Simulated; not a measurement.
# V_P in BP (F-43m), charge +3, part 2 of 2

How does the lattice of BP (F-43m) respond to V_P at charge +3, and which states lie at the filling edge? The model is a cell of 36 host atoms with 1 P taken out.

Plane-wave PAW DFT, r2SCAN; relaxation and single points of a defect supercell at fixed charge in a uniform background.

So far: Starting point; Relaxing the atoms, r2SCAN.

### 3. Single point

Level of this step: plane-wave PAW DFT, r2SCAN; single point of a charged defect supercell on the structure relaxed with r2SCAN; PAW set soft_1.

The relaxed structure is kept and the sampling changed to a 2×2×2 shifted mesh. This run also reports how far each state near the gap is spread.

The sampling is now a 2×2×2 shifted mesh.

qp3.point/input.yaml reads:

```yaml
crystal:
  checkpoint: "../qp3.relax.run"
  host: checkpoint
total_charge: 3
basis:
  ecutwfc: 500
  xc_grid: 2
hamiltonian:
  xc: r2scan
  pseudopotentials: { kind: paw, paw: { folder: soft_1 } }
kpoints:
  mp_grid: { grid: [2, 2, 2], shift: [0.5, 0.5, 0.5] }
scf:
  occupations: { method: fermi_dirac, width: 0.01 }
  max_iter: 80
output:
  forces: true
  eigenvalues: true
  charged_corrections:
    epsilon: 9.31
    static_epsilon: 9.42
    defect_position: [0.375, 0.583333, 0.583333]
  eigenstates: { localisation: true }
  populations: true
checkpoint:
  read: "../qp3.relax.run"
  write: "../qp3.point.run"
  compress: false
  write_wavefunctions: false
  write_every: 100000
```

Command:

```
> dft run input.yaml --threads 4 --pin off --max-ram 7536MiB --backend cpu --events-out ev --progress --plain --runs-dir out
```

Numbers of over 12 decimals in the logs are rounded to 6 here.

Log:

```text
[...]
crystal.checkpoint: the structure is that of <dir>, a `relax` run, at its step 5: its result, under r2scan at a charge of 3 e; 35 atoms read, 0 with a starting moment; crystal.structure_sha256 for this input is
[...]
Crystal: 35 atoms, lattice volume = 420.086 Å³
Basis set: ecut = 500 eV, 10687 PW (Γ), exchange–correlation on 96×144×144 points (8 copies of the dense FFT grid, shifted against one another)
Bands: 103, of which v1, the nominal top of the filled ones, is band 68 counted from 1 (67 counted from 0)
Symmetry: 1 space group operations
[...]
k-points: 4 of 8 (time reversal used)
[...]
SCF iter   9: F=-15761.320936 eV  HF=-15761.320936 eV  |F-HF|=5.89e-9  |Δ(HF+E_count)|=   2.76e-7  Δρ=2.28e-6  dr2=5.60e-8  dr2_τ=1.21e-9  ethr=7.35e-11  ⟨swp⟩=12.2  Hψ=2386  notcnv=0
SCF 1 converged in 9 iterations: F = -15761.320936 eV  dr2 = 5.60e-8
[...]
SCF converged after 9 iterations
Free energy (F): -15761.320936 eV
[...]
Internal energy: -15761.320137 eV  (E = F + TS)
E sigma→0 (E₀):  -15761.320536 eV
Entropy (-TS):   -0.000799 eV (-0.023 meV/atom)
Fermi energy:    7.858599 eV
[...]
--- Forces (eV/Å), atoms counted from 1 ---
  atom   1  B      1.02395936    -0.03894571    -0.00417304
  atom   2  P     -0.54911432     0.01457572     0.00237523
  [... 1 atom left out ...]
  atom   4  P     -0.53510312    -0.51887911    -0.11474702
  [... 3 atoms left out ...]
  atom   8  P     -0.54041188    -0.11665835    -0.53245223
  [... 7 atoms left out ...]
  atom  16  B      0.89988247    -0.24552245    -0.25375424
  [... 4 atoms left out ...]
  atom  21  P     -0.18780466    -0.08628085     0.26518579
  [... 3 atoms left out ...]
  atom  25  P     -0.19352001     0.27928486    -0.09288914
  [... 2 atoms left out ...]
  atom  28  B     -0.63042844     0.70458658    -0.40853021
  atom  29  P     -0.16586892     0.42687030     0.04098658
  [... 2 atoms left out ...]
  atom  32  B     -0.63828987    -0.40811755     0.70604087
  atom  33  P     -0.16089144     0.05277314     0.42499598
  atom  34  B      0.96358693     0.41074363     0.41399705
  [... 1 atom left out ...]
  max |Σ_I F_I| component: 2.55e-3 eV/Å
--- Charged-cell corrections in eV (Makov–Payne, q = +3.000 e, ε = 9.310 of the electrons, 9.420 with the ions) ---
[...]
E_corr1          = +2.606131  (monopole, q²α_M/2εL)
  F Makov-Payne    = n/a  (the rows are of the electrons' constant alone; dft place-levels tells what screens the charge)
[...]
--- Band table (eV) ---
[...]
[... further k-points left out ...]
--- Löwdin populations: 35 sites ---
  site symbol       q [e]
     0      B      3.5512
     1      P      4.2372
  [... 1 atom left out ...]
     3      P      4.2287
  [... 3 atoms left out ...]
     7      P      4.2289
  [... 7 atoms left out ...]
    15      B      3.3011
  [... 4 atoms left out ...]
    20      P      4.2270
  [... 3 atoms left out ...]
    24      P      4.2271
  [... 2 atoms left out ...]
    27      B      3.3146
    28      P      4.2261
  [... 2 atoms left out ...]
    31      B      3.3144
    32      P      4.2259
    33      B      3.2757
  [... 1 atom left out ...]
  spilling = 0.008603 (of n_electrons = 136.000000)
```

Wall time 13 s (4 threads of AMD EPYC 7B13 (Zen 3), shared host); peak memory 1.5 GiB.

In the SCF lines HF is the Harris–Foulkes energy and dr2 the Hartree energy of the density residual, in eV; the loop may stop once dr2 is under the threshold and the program's other checks hold. Hψ counts applications of the Hamiltonian.

Under r2SCAN at a 2×2×2 shifted mesh the largest force component on this structure is 1.02 eV/Å, so it isn't at rest in these settings.

States next to the filling edge at the first k-point, on the run's own zero (eigenstates.tsv). The participation number counts the atoms that a state is spread over, of 35; bands count from 0.

```csv
spin,band,energy (eV),occupation,participation,largest share on,share
both,62,6.846,2.00,29.9,B1,0.06
both,63,7.066,2.00,30.1,B7,0.05
both,64,7.136,2.00,29.8,B9,0.05
both,65,7.341,2.00,10.9,B34,0.16
both,66,7.402,2.00,29.7,P35,0.05
both,67,7.725,2.00,29.5,B9,0.05
both,68,8.467,0.00,26.5,B1,0.06
both,69,9.723,0.00,11.1,B34,0.18
both,70,10.083,0.00,5.2,B34,0.30
both,71,10.264,0.00,7.4,B28,0.25
both,72,11.196,0.00,30.7,P29,0.05
```

Under r2SCAN at the first k-point of a 2×2×2 shifted mesh, the highest filled state is spread over 29 of 35 atoms, and the lowest empty one, 0.74 eV above it, is spread over 27 of 35 atoms.

Löwdin populations of the atoms near the centre, and their excess over far atoms of the same element, which can also hold differences between inequivalent host sites (the log counts sites from 0):

```csv
atom,distance from the centre (Å),electrons,excess
B32,2.08,3.314,-0.237
B28,2.10,3.315,-0.236
B16,2.11,3.301,-0.250
B34,2.12,3.276,-0.275
P8,3.16,4.229,-0.003
P25,3.17,4.227,-0.005
P4,3.17,4.229,-0.003
P33,3.18,4.226,-0.006
```

### 4. Results

```
charge                                                                 : +3
total moment                                                           : none, the run has no spin polarisation
energy over the lowest state of this charge, uncorrected               : 0.33 eV
energy gained in the first finished relaxation of this state as set up : 1.69 eV, from the randomly displaced start
largest displacement from the ideal sites                              : 0.15 Å
atoms nearest to the centre                                            : B 2.08, B 2.10, B 2.11, B 2.12, P 3.16, P 3.17, P 3.17, P 3.18, P 3.18, P 3.19, P 3.19, P 3.20, P 3.20, P 3.21 Å
highest filled state at the first k-point                              : spread over 29 of 35 atoms
lowest empty state at the first k-point                                : 0.74 eV above it, spread over 27 of 35 atoms
```

At charge +3 the cell relaxes by 1.69 eV from its start (a figure that depends in part on that start) in its first finished relaxation; after the last one (r2SCAN) atoms stand up to 0.15 Å from the ideal sites; at the first k-point the highest filled state is spread over 29 of 35 atoms and the lowest empty one lies 0.74 eV above it. Another run of this charge, with another spin or start, lies 0.33 eV lower under r2SCAN at a 2×2×2 shifted mesh, so this is not the ground state. The energy fell by 1.686 eV from the randomly displaced start; against the sites as typed, B34 ends farthest off, by 0.15 Å, once the mean shift is taken out. What this leaves open: the images are only 6.4 Å apart; r2SCAN makes the gap too small and tends to spread out bound carriers; force components of up to 1.02 eV/Å remain in a run at the final settings.

[Logs are printed without paths, hosts, clocks, repeated set-up lines and the standing remarks that a program may print on its own settings, such as how far it seeks lower states.]

[Hosts, paths, dates, database ids (printed as entryN), source tags and the programs' standing remarks are cut or masked in the printed files.]

[A defect's name tells the site on which it was built; relaxed atoms can leave that site.]

[For some hosts the program warned that the k-mesh of the response run may be too coarse for force constants and the static dielectric constant; such warnings are not shown here.]
